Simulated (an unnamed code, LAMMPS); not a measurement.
# Settings and their price: liquid aqueous KCl at 333 K (171 atoms)

Density of this cell: 1.20 g/cm³. The cell holds 171 atoms: 53 O, 106 H, 6 K and 6 Cl. Cell: a = 12.480 Å, b = 12.480 Å, c = 12.480 Å, α = 90.0°, β = 90.0°, γ = 90.0°. 53 H2O, 6 K+, 6 Cl- placed at random, at 1.2 g/cm³; overlaps pushed apart, then 10 ps at 433 K with Joung-Cheatham ions (J. Phys. Chem. B 112, 9020 (2008)); SPC/E water (Berendsen, Grigera and Straatsma, J. Phys. Chem. 91, 6269 (1987)). Snapshot after 20 ps at 333 K and fixed volume.

Geometry: as built.

Reference run: Kohn-Sham DFT, PBE, PAW (set soft_2), plane waves (unnamed code), cutoff 420 eV, Γ point, fixed occupations.

| Property | Result |
| --- | --- |
| r.m.s. force component | 0.5331 eV/Å |
| pressure | -1.719 GPa |
| gap (highest filled to lowest empty level) | 3.885 eV |
| SCF cycles | 9 |
| time | 2.5 s on 1 × NVIDIA H100 80GB HBM3 with 11 threads of AMD EPYC 7R13 (Zen 3), shared host |

Variants, in no order:
A. functional r2SCAN (500 eV)
B. functional PBEsol
C. functional LDA

Q: Order the variants from the smallest to the largest r.m.s. change of the forces.

B, C, A.

```tsv
variant	Δ force, r.m.s. (meV/Å)	share of r.m.s. force (%)
B. functional PBEsol	96.2	18.0
C. functional LDA	165	31.0
A. functional r2SCAN (500 eV)	256	48.0
```

[Logs are printed without paths, hosts, clocks, repeated set-up lines and the standing remarks that a program may print on its own settings, such as how far it seeks lower states.]

[Hosts, paths, dates, database ids (printed as entryN), source tags and the programs' standing remarks are cut or masked in the printed files.]
